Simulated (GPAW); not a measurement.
# Optical response of PbO2 (Plattnerite)

Aim: the dielectric function of PbO2 (Plattnerite), and the optical constants that follow from it.

Method: DFT, PBE, plane-wave PAW (GPAW data sets), scalar-relativistic, RPA, optical limit, in GPAW 26.7.0.

## 1. Starting point

It takes space group P4_2/mnm (No. 136, tetragonal). The conventional cell has a = 4.958 Å, b = 4.958 Å, c = 3.388 Å, α = 90.00°, β = 90.00°, γ = 90.00°. Nearest to Pb lie 6 O at 2.15 to 2.17 Å. O has 3 Pb at 2.15 to 2.17 Å nearest. Farther neighbours and most contacts between anions are not listed.

## 2. Ground state

First the ground state: is it a metal or has it a gap?

This step: DFT, PBE, plane-wave PAW (GPAW data sets), scalar-relativistic, ground state (GPAW 26.7.0).

The input, gs.py:

```python
from ase import Atoms
from ase.dft.bandgap import bandgap
from gpaw import GPAW, PW, FermiDirac

atoms = Atoms(['Pb', 'Pb', 'O', 'O', 'O', 'O'],
              cell=[[4.957700000000, 0.000000000000, 0.000000000000],
                    [0.000000000000, 4.957700000000, 0.000000000000],
                    [0.000000000000, 0.000000000000, 3.387900000000]],
              scaled_positions=[[0.500000000000, 0.500000000000, 0.500000000000],
                                [0.000000000000, 0.000000000000, 0.000000000000],
                                [0.807200000000, 0.192800000000, 0.500000000000],
                                [0.692800000000, 0.692800000000, 0.000000000000],
                                [0.192800000000, 0.807200000000, 0.500000000000],
                                [0.307200000000, 0.307200000000, 0.000000000000]],
              pbc=[True, True, True])
atoms.calc = GPAW(mode=PW(400), xc='PBE', kpts={'size': (5, 5, 7), 'gamma': True},
                  occupations=FermiDirac(0.05), maxiter=150, txt='gs.txt')
print('energy (eV)', atoms.get_potential_energy())
print('Fermi level (eV)', atoms.calc.get_fermi_level())
print('valence electrons', atoms.calc.get_number_of_electrons())
print('gap (eV)', bandgap(atoms.calc, output=None)[0])
print('direct gap (eV)', bandgap(atoms.calc, direct=True, output=None)[0])
atoms.calc.write('gs.gpw')
```

On the command line:

```console
OMP_NUM_THREADS=1 python gs.py
```

Numbers of over 12 decimals in the logs are rounded to 6 here.

The program printed:

```text
__  _  _
 | _ |_)|_||  |
 |__||  | ||/\| - 26.7.0

Versions:
  Python: 3.12.14
  ASE:    3.29.0
  Numpy:  2.5.5
  Scipy:  1.18.1
  Libxc:  7.0.0

Input parameters:
  mode=PW(ecut=400.0),
  kpts=MonkhorstPack(size=(5, 5, 7), gamma=True),
  maxiter=150,
  occupations=Occupations(name='fermi-dirac', width=0.05, fixmagmom=False),
  xc=XC(name='PBE')

Diagonalizing LCAO Hamiltonian
Converting LCAO to pw mode
    .-----------.
   /|           |
  / |           |
 *  | O  Pb     |
 |  .------O----.
 | /       O   /
 |/   O       /
 Pb----------*

Atoms  # Å, Bohr magnetons
|   | symbol |        x |        y |        z |    initial magnetic moments |
| 0 |     Pb | 2.478850 | 2.478850 | 1.693950 | ( 0.0000,  0.0000,  0.0000) |
| 1 |     Pb | 0.000000 | 0.000000 | 0.000000 | ( 0.0000,  0.0000,  0.0000) |
| 2 |      O | 4.001855 | 0.955845 | 1.693950 | ( 0.0000,  0.0000,  0.0000) |
| 3 |      O | 3.434695 | 3.434695 | 0.000000 | ( 0.0000,  0.0000,  0.0000) |
| 4 |      O | 0.955845 | 4.001855 | 1.693950 | ( 0.0000,  0.0000,  0.0000) |
| 5 |      O | 1.523005 | 1.523005 | 0.000000 | ( 0.0000,  0.0000,  0.0000) |

Unit cell  # Å
| periodic |        x |        y |        z |  lengths |    angles |
|      yes | 4.957700 | 0.000000 | 0.000000 | 4.957700 | 90.000000 |
|      yes | 0.000000 | 4.957700 | 0.000000 | 4.957700 | 90.000000 |
|      yes | 0.000000 | 0.000000 | 3.387900 | 3.387900 | 90.000000 |

Number of symmetries: 8
Symmetry operations  # r_c * U_cc + t_c -> r_c
|   | kind |            matrix            |
| 0 |  E   |  1, 0, 0,  0, 1, 0,  0, 0, 1 |
| 1 |  σ   |  1, 0, 0,  0, 1, 0,  0, 0,-1 |
| 2 |  σ   |  0, 1, 0,  1, 0, 0,  0, 0, 1 |
| 3 |  C2  |  0, 1, 0,  1, 0, 0,  0, 0,-1 |
| 4 |  σ   |  0,-1, 0, -1, 0, 0,  0, 0, 1 |
| 5 |  C2  |  0,-1, 0, -1, 0, 0,  0, 0,-1 |
| 6 |  C2  | -1, 0, 0,  0,-1, 0,  0, 0, 1 |
| 7 |  i   | -1, 0, 0,  0,-1, 0,  0, 0,-1 |

BZ-sampling:
  Number of BZ points: 175
  Number of IBZ points: 36

  Monkhorst-Pack size: [5, 5, 7]
  Monkhorst-Pack shift: [0, 0, 0]

K-points  # in reciprocal-cell coordinates
|     |                                coordinates |     weight |
|   0 | (  0.00000000,   0.00000000,   0.00000000) | 0.00571429 |
|   1 | (  0.00000000,   0.00000000,   0.14285714) | 0.01142857 |
|   2 | (  0.00000000,   0.00000000,   0.28571429) | 0.01142857 |
|   3 | (  0.00000000,   0.00000000,   0.42857143) | 0.01142857 |
|   4 | (  0.20000000,  -0.20000000,   0.00000000) | 0.01142857 |
|   5 | (  0.20000000,  -0.20000000,   0.14285714) | 0.02285714 |
|   6 | (  0.20000000,  -0.20000000,   0.28571429) | 0.02285714 |
|   7 | (  0.20000000,  -0.20000000,   0.42857143) | 0.02285714 |
|   8 | (  0.20000000,   0.00000000,   0.00000000) | 0.02285714 |
|   9 | (  0.20000000,   0.00000000,   0.14285714) | 0.04571429 |
| ... |                                            |            |
|  35 | (  0.40000000,   0.40000000,   0.42857143) | 0.02285714 |

Plane wave coefficients: 1535
Cutoff: 400.0 eV

Spin-components: 1 (collinear spins)
Bands:           34
Projectors:      32
Spin-degeneracy: 2
Datatype:        complex128

Parallelization:
  kpt:    1
  domain: 1
  band:   1

Density:
  Valence electrons: 52.0
  Components: 1
  Grid points: [24 24 16]
  Charge: 0.0  # |e|

Potential:
  Grid points: [24 24 16]

species:
  Pb:
    name:    Lead
    id:
    Z:       82.0
    valence: 14
    core:    68
    charge:  0.0  # [|e|]
    compensation charges:
      type: gauss
      rc: 0.38  # [Å]
      lmax: 2
    cutoffs:
      filter: 2.36  # [Å]
      core: 2.43  # [Å]
    projectors
    | kind |    occ | energy [eV] | rcut [Å] |
    |   6s |  2.000 |     -11.969 |    1.259 |
    |   6p |  2.000 |      -3.506 |    1.275 |
    |   5d | 10.000 |     -21.211 |    1.217 |
    |    s |        |      15.243 |    1.259 |
    |    p |        |      23.705 |    1.275 |
    |    d |        |       6.001 |    1.217 |

    Using partial waves for Pb as LCAO basis

  O:
    name:    Oxygen
    id:
    Z:       8.0
    valence: 6
    core:    2
    charge:  0.0  # [|e|]
    compensation charges:
      type: gauss
      rc: 0.21  # [Å]
      lmax: 2
    cutoffs:
      filter: 1.17  # [Å]
      core: 0.83  # [Å]
    projectors
    | kind |    occ | energy [eV] | rcut [Å] |
    |   2s |  2.000 |     -23.961 |    0.688 |
    |   2p |  4.000 |      -9.029 |    0.598 |
    |    s |        |       3.251 |    0.688 |
    |    p |        |      18.182 |    0.598 |
    |    d |        |       0.000 |    0.619 |

    Using partial waves for O as LCAO basis

Reference energy: -1142712.335933  # eV

eigensolver:
  PPCG
  Converge bands: occupied
  niter=2

density mixing:
  MSR1-Mixer
  Pratt-step length: 0.05
  Maximum mixing coefficient: 0.75
  Old densities: 10
  SVD Regularization: 0.005
  Good broyden scale: 1.0
  Trust region scale: 1.0
  Backstep threshold: 4.0
  History deletion threshold: 6.0
  Fourier metric: weight=20.0, sigma=0.015

occupation numbers:
  Fermi-Dirac:
    width: 0.0500  # eV

poisson solver:
  ecut: 3200.0  # eV

xc functional:
  name: PBE with 2 nearest neighbor stencil

convergence criteria:
- Maximum [total energy] change in last 3 cyles: 0.0005 eV / valence electron
- Maximum integral of absolute [dens]ity change: 0.0001 electrons / valence electron
- Maximum integral of absolute [eigenst]ate change: 4e-08 eV^2 / valence electron
maximum number of iterations: 150

SCF iterations
|iter     |      energy | eigst |  dens |
|iter:   1||  -29.863378 | +0.24 |       |
|iter:   2||  -28.812845 | -1.31 | -0.91 |
|iter:   3||  -25.889666 | -0.53 | -0.97 |
|iter:   4||  -25.841149 | -2.65 | -1.46 |
|iter:   5||  -25.841123 | -3.22 | -1.84 |
|iter:   6||  -25.841845c| -4.37 | -2.86 |
|iter:   7||  -25.841768c| -4.37 | -3.09 |
|iter:   8||  -25.841820c| -5.56 | -3.29 |
|iter:   9||  -25.841822c| -6.88 | -4.18c|
|iter:  10||  -25.841822c| -7.59c| -4.75c|

Converged in 10 steps
SCF loop duration: 23.387 s (2.339 s/step)
Energy contributions relative to reference atoms: (reference = -1142712.335933)

Energy contributions:
  Kinetic:          46.479580
  Coulomb:         -31.859396
  Zero:             -0.786928
  External:          0.000000
  Xc:              -39.674047
  Entropy:          -0.002061
  Spinorbit:         0.000000
  ----------------------------
  Free energy:     -25.842852
  Extrapolated:    -25.841822

dipole moment: (-20.163901, -20.163901, -33.003591)  # |e|*Ang

Fermi level: 5.333
Eigenvalues  # (at kpt = [0.000, 0.000, 0.000])
| band index |      eig [eV] | occ [0-2] |
|          0 |       -13.396 |     2.000 |
|        ... |               |           |
|         19 |         3.397 |     2.000 |
|         20 |         3.472 |     2.000 |
|         21 |         4.622 |     2.000 |
|         22 |         4.622 |     2.000 |
|         23 |         4.637 |     2.000 |
|         24 |         4.637 |     2.000 |
|         25 |         4.637 |     2.000 |
|         26 |         5.319 |     1.144 |
|         27 |         9.711 |     0.000 |
|         28 |        11.114 |     0.000 |
|         29 |        11.114 |     0.000 |
|         30 |        14.950 |     0.000 |
|         31 |        15.257 |     0.000 |
|         32 |        16.510 |     0.000 |
|         33 |        19.164 |     0.000 |

No gap
No difference between direct/indirect transitions

--- standard output ---
energy (eV) -25.841822
Fermi level (eV) 5.333404
valence electrons 52.0
gap (eV) 0.0
direct gap (eV) 0.0
```

Elapsed: 28 s, on 1 thread of Intel Xeon Platinum 8375C at 2.90GHz (Ice Lake), shared host; peak memory 0.19 GiB.

Read-outs, printed or worked out from the files:

| Item | Value |
| --- | --- |
| energy | -25.84 eV |
| Fermi energy | 5.333 eV |
| electrons | 52 |

There are states at the Fermi level within the smearing, so the occupations stay smeared and the carriers get a Drude term.

## 3. Bands for the response

At the fixed density, many empty bands are solved on the mesh of the response, since the spectrum sums over them.

This step: DFT, PBE, plane-wave PAW (GPAW data sets), scalar-relativistic, bands at fixed density (GPAW 26.7.0).

The input, nscf.py:

```python
from ase.dft.bandgap import bandgap
from gpaw import GPAW, FermiDirac

calc = GPAW('gs.gpw').fixed_density(kpts={'size': (8, 8, 12), 'gamma': True}, nbands=61, convergence={'bands': 55},
                                    occupations=FermiDirac(0.05), txt='nscf.txt')
print('gap (eV)', bandgap(calc, output=None)[0])
print('direct gap (eV)', bandgap(calc, direct=True, output=None)[0])
print('top band over the Fermi level (eV)', min(calc.get_eigenvalues(kpt=k)[54] for k in range(len(calc.get_ibz_k_points()))) - calc.get_fermi_level())
calc.write('full.gpw', mode='all')
```

On the command line:

```console
OMP_NUM_THREADS=1 python nscf.py
```

The program printed:

```text
Diagonalizing LCAO Hamiltonian
Converting LCAO to pw mode
convergence criteria:
- Maximum integral of absolute [eigenst]ate change: 4e-08 eV^2 / valence electron
maximum number of iterations: 150

SCF iterations
|iter     |      energy | eigst |  dens |
|iter:   1||             | +2.98 |       |
|iter:   2||             | +1.88 |       |
|iter:   3||             | +0.92 |       |
|iter:   4||             | -0.12 |       |
|iter:   5||             | -0.87 |       |
|iter:   6||             | -1.72 |       |
|iter:   7||             | -2.40 |       |
|iter:   8||             | -3.22 |       |
|iter:   9||             | -3.93 |       |
|iter:  10||             | -4.73 |       |
|iter:  11||             | -5.42 |       |
|iter:  12||             | -6.18 |       |
|iter:  13||             | -6.79 |       |
|iter:  14||             | -7.28 |       |
|iter:  15||             | -7.69c|       |
SCF steps: 15
  __  _  _
 | _ |_)|_||  |
 |__||  | ||/\| - 26.7.0

Versions:
  Python: 3.12.14
  ASE:    3.29.0
  Numpy:  2.5.5
  Scipy:  1.18.1
  Libxc:  7.0.0

Input parameters:
  mode=PW(ecut=400.0),
  convergence={'bands': 55},
  gpts=array([24, 24, 16]),
  kpts=MonkhorstPack(size=(8, 8, 12), gamma=True),
  maxiter=150,
  nbands=61,
  occupations=Occupations(name='fermi-dirac', width=0.05, fixmagmom=False),
  parallel={},
  xc=XC(name='PBE')

--- standard output ---
gap (eV) 0.0
direct gap (eV) 0.0
top band over the Fermi level (eV) 25.105955
```

Elapsed: 4.7 min, on 1 thread; peak memory 0.44 GiB.

(Continued in part 2 of 2.)

[Machine, clock and banner lines and Python warnings are left out of the logs.]

[Logs are printed without paths, hosts, clocks, repeated set-up lines and the standing remarks that a program may print on its own settings, such as how far it seeks lower states.]

[Hosts, paths, dates, database ids (printed as entryN), source tags and the programs' standing remarks are cut or masked in the printed files.]
